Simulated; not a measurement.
**Which way do the moments of EuZn2As2 point?**

Wanted: the anisotropy energy of EuZn2As2 on more than one mesh.

Program: an electronic-structure code. Level of theory: LDA with U = 6 eV on Eu f; plane-wave spin-polarised DFT, collinear, default PAW files, self-consistent single point. Results are calculated unless marked as measured.

Most raw output is cut from this account.

**1. The structure**

The structure is trigonal, space group P-3m1 (No. 164). Conventional cell: a = 4.207 Å, b = 4.207 Å, c = 7.088 Å, α = 90.00°, β = 90.00°, γ = 120.00°. Eu has 6 As at 3.08 Å nearest. Nearest to Zn lie 4 As at 2.53 to 2.59 Å. Nearest to As lie 4 Zn at 2.53 to 2.59 Å and 3 Eu at 3.08 Å. Farther neighbours are not listed.

Structure file:

```cif
data_structure
_symmetry_space_group_name_H-M 'P 1'
_symmetry_Int_Tables_number 1
_cell_length_a 4.2070
_cell_length_b 4.2070
_cell_length_c 7.0876
_cell_angle_alpha 90.000
_cell_angle_beta 90.000
_cell_angle_gamma 120.000
_cell_volume 108.64
loop_
_atom_site_label
_atom_site_type_symbol
_atom_site_fract_x
_atom_site_fract_y
_atom_site_fract_z
_atom_site_occupancy
Eu1 Eu 0.00000 0.00000 0.00000 1
Zn2 Zn 0.66667 0.33333 0.36751 1
Zn3 Zn 0.33333 0.66667 0.63249 1
As4 As 0.66667 0.33333 0.73305 1
As5 As 0.33333 0.66667 0.26695 1
```

**2. The magnetic state**

The anisotropy is taken about the ferromagnetic state from the start «ferro +», the lowest with moments of 2 typed orders that finished; other orders were not tried. Wavevectors q are in fractions of the reciprocal vectors of the smallest cell of the crystal, not of the conventional one.

input.yaml reads:

```yaml
crystal:
  lattice:
    - [4.2070070711, 0.0, 0.0]
    - [-2.1035035355, 3.6433749974, 0.0]
    - [0.0, 0.0, 7.0875974526]
  atoms:
    - { symbol: Eu, position: [0.0, 0.0, 0.0], spin: 7.0 }
    - { symbol: Zn, position: [0.66666667, 0.33333333, 0.36750673] }
    - { symbol: Zn, position: [0.33333333, 0.66666667, 0.63249327] }
    - { symbol: As, position: [0.66666667, 0.33333333, 0.73305313] }
    - { symbol: As, position: [0.33333333, 0.66666667, 0.26694687] }
magnetization:
  spin_polarized: true
kpoints:
  mp_grid: { grid: [10, 10, 6] }
hamiltonian:
  xc: lda
  hubbard: { sites: [{ species: Eu, l: f, u_eff: 6.0 }] }
scf:
  occupations: { method: fermi_dirac, width: 0.15 }
  lower_state_search: "off"
checkpoint:
  write: ground.run
  compress: false
  write_wavefunctions: false
  write_every: 100000
```

Run with:

```console
> dft run input.yaml --threads 4 --pin off --max-ram 8192MiB --backend cpu --events-out ev --progress --plain --runs-dir out
```

It took 27 s on 4 threads of Arm Neoverse V2, shared host; peak memory 0.94 GiB.

Site moment by atom:

```
atom  site moment (μB)
 Eu1              6.88
 Zn2             -0.01
 Zn3             -0.01
 As4             -0.02
 As5             -0.02
```

**3. Anisotropy on a 10×10×6 mesh**

Without spin–orbit coupling the computed energy does not depend on the moments' direction. This run adds it in second variation and turns the moments along several directions.

input.yaml, the sections that differ from step 2:

```yaml
crystal:
  lattice:
    - [4.2070070711, 0.0, 0.0]
    - [-2.1035035355, 3.6433749974, 0.0]
    - [0.0, 0.0, 7.0875974526]
  atoms:
    - { symbol: Eu, position: [0.0, 0.0, 0.0], spin: 6.9 }
    - { symbol: Zn, position: [0.66666667, 0.33333333, 0.36750673] }
    - { symbol: Zn, position: [0.33333333, 0.66666667, 0.63249327] }
    - { symbol: As, position: [0.66666667, 0.33333333, 0.73305313] }
    - { symbol: As, position: [0.33333333, 0.66666667, 0.26694687] }
output:
  eigenstates:
    nscf_kmesh: { grid: [10, 10, 6] }
    top_band: c108
    magnetocrystalline_anisotropy: {}
checkpoint:
  read: ground.run
# magnetization, kpoints, hamiltonian, scf: as in step 2
```

Wall time 57 s (4 threads); peak memory 1.6 GiB; 3.7 min of CPU time.

Read from the output:

```
free energy                     : -24608.6042 eV
magnetization                   : 6.995 μB
symmetry operations             : 12
final state                     : ferromagnetic
electrons in the Hubbard shells : 6.982 electrons
kernel scale                    : 1.005
Goldstone residual              : 0.007240
uniaxial constants K1, K2       : -0.09757, -0.008738 meV
K1, K2 by tetrahedra            : -0.1135, -0.01249 meV
```

Force theorem, second variation; meV a cell from the first direction. Anisotropy, by row:

```
     x       y       z  energy (meV)  energy tetrahedra (meV)  beyond first order (meV)  spread (meV)  spread tetrahedra (meV)  on atom Eu1 (meV)  on atom Zn2 (meV)  on atom Zn3 (meV)  on atom As4 (meV)  on atom As5 (meV)
     0       0       1             0                        0                     0.261             0                        0                  0                  0                  0                  0                  0
     1       0       0       -0.1063                  -0.1259                    0.1867       0.09236                   0.1951           -0.06905          -0.004185          -0.004185           -0.01203           -0.01203
 0.866     0.5       0       -0.1063                  -0.1262                    0.1867       0.09129                    0.195           -0.06906          -0.004185          -0.004185           -0.01204           -0.01204
0.7071       0  0.7071      -0.05097                 -0.05987                     0.152       0.05253                  0.07551           -0.03244          -0.002023          -0.002023          -0.005582          -0.005582
0.6124  0.3535  0.7071       -0.0522                 -0.06106                     0.149       0.04772                  0.07486            -0.0334          -0.002047          -0.002047           -0.00592           -0.00592
```

Energies count from the first direction. The columns «spread» are the scatter between sub-meshes. A cell here is the cell of the run, with 5 atoms. «Beyond first order» is the run's estimate of what its approximation leaves out. The last columns give the parts found on single atoms, which need not add up to the whole.

The directions spread over 0.106 meV a cell, the easiest of those tried, (1.00, 0.00, 0.00), lying 90° from the conventional c axis. The largest of the run's measures of uncertainty (scatter between sub-meshes where computed, gap between the sums, terms beyond first order) is 0.261 meV.

**4. Anisotropy on a 8×8×4 mesh**

Differences of this size are sensitive to the sampling, so the pass is repeated on another mesh.

Edit input.yaml of step 3 so:

```diff
@@ -23,3 +23,3 @@
   eigenstates:
-    nscf_kmesh: { grid: [10, 10, 6] }
+    nscf_kmesh: { grid: [8, 8, 4] }
     top_band: c108
```

It took 36 s on 4 threads; peak memory 1.1 GiB; 2.3 min of CPU time.

Numbers from this step:

```yaml
free_energy: -24608.6042 eV
magnetization: 6.995 μB
symmetry_operations: 12
final_state: ferromagnetic
electrons_in_the_hubbard_shells: 6.982 electrons
kernel_scale: 1.005
goldstone_residual: 0.007111
uniaxial_constants_k1_k2: -0.09480, -0.009048 meV
k1_k2_by_tetrahedra: -0.1028, -0.02040 meV
```

Force theorem, second variation; meV a cell from the first direction. Anisotropy, by row:

| x | y | z | energy (meV) | energy tetrahedra (meV) | beyond first order (meV) | on atom Eu1 (meV) | on atom Zn2 (meV) | on atom Zn3 (meV) | on atom As4 (meV) | on atom As5 (meV) |
| --- | --- | --- | --- | --- | --- | --- | --- | --- | --- | --- |
| 0 | 0 | 1 | 0 | 0 | 0.25 | 0 | 0 | 0 | 0 | 0 |
| 1 | 0 | 0 | -0.1038 | -0.1228 | 0.1812 | -0.06762 | -0.003913 | -0.003913 | -0.01163 | -0.01163 |
| 0.866 | 0.5 | 0 | -0.1038 | -0.1237 | 0.1812 | -0.06762 | -0.003913 | -0.003913 | -0.01163 | -0.01163 |
| 0.7071 | 0 | 0.7071 | -0.04966 | -0.05646 | 0.1492 | -0.03173 | -0.001883 | -0.001883 | -0.005326 | -0.005326 |
| 0.6124 | 0.3535 | 0.7071 | -0.05096 | -0.05836 | 0.1468 | -0.03271 | -0.001908 | -0.001908 | -0.005698 | -0.005698 |

The directions spread over 0.104 meV a cell, the easiest of those tried, (1.00, 0.00, 0.00), lying 90° from the conventional c axis. The largest of the run's measures of uncertainty (scatter between sub-meshes where computed, gap between the sums, terms beyond first order) is 0.250 meV.

**5. The meshes together**

| mesh | range of energies (meV a cell) | easiest, from c (°) | time |
| --- | --- | --- | --- |
| 8×8×4 | 0.104 | 90 | 36 s |
| 10×10×6 | 0.106 | 90 | 57 s |

**6. Summary of results**

```
spread of the directions' energies : 0.106 meV a cell
largest measure of uncertainty     : 0.261 meV
```

**Reading.** The easy direction is not determined: the directions spread over 0.106 meV a cell, while its error estimate, its scatter between sub-meshes or the gap between its two sums reaches 0.261 meV. Between the last two meshes the direction of the smeared sum stays and the size goes from 0.104 to 0.106 meV.

Caveats: The dipole–dipole energy is not included. The cell is a computed entry of a database, at its computed volume; whether it is the phase that this substance takes at low temperature was not checked, so the results belong to this structure alone. The program's own search for lower states was off in the run that this rests on. The 4f shell is half filled, so it carries no orbital moment to first order.

[Logs and program files are shortened in this print: banners, set-up blocks, solver, clock and traceback lines can be left out without a mark of their own.]

[Logs are printed without paths, hosts, clocks, repeated set-up lines and the standing remarks that a program may print on its own settings, such as how far it seeks lower states.]

[Hosts, paths, dates, database ids (printed as entryN), source tags and the programs' standing remarks are cut or masked in the printed files.]

[Where a cell is said to come from a database of computed structures, the database is the Materials Project.]
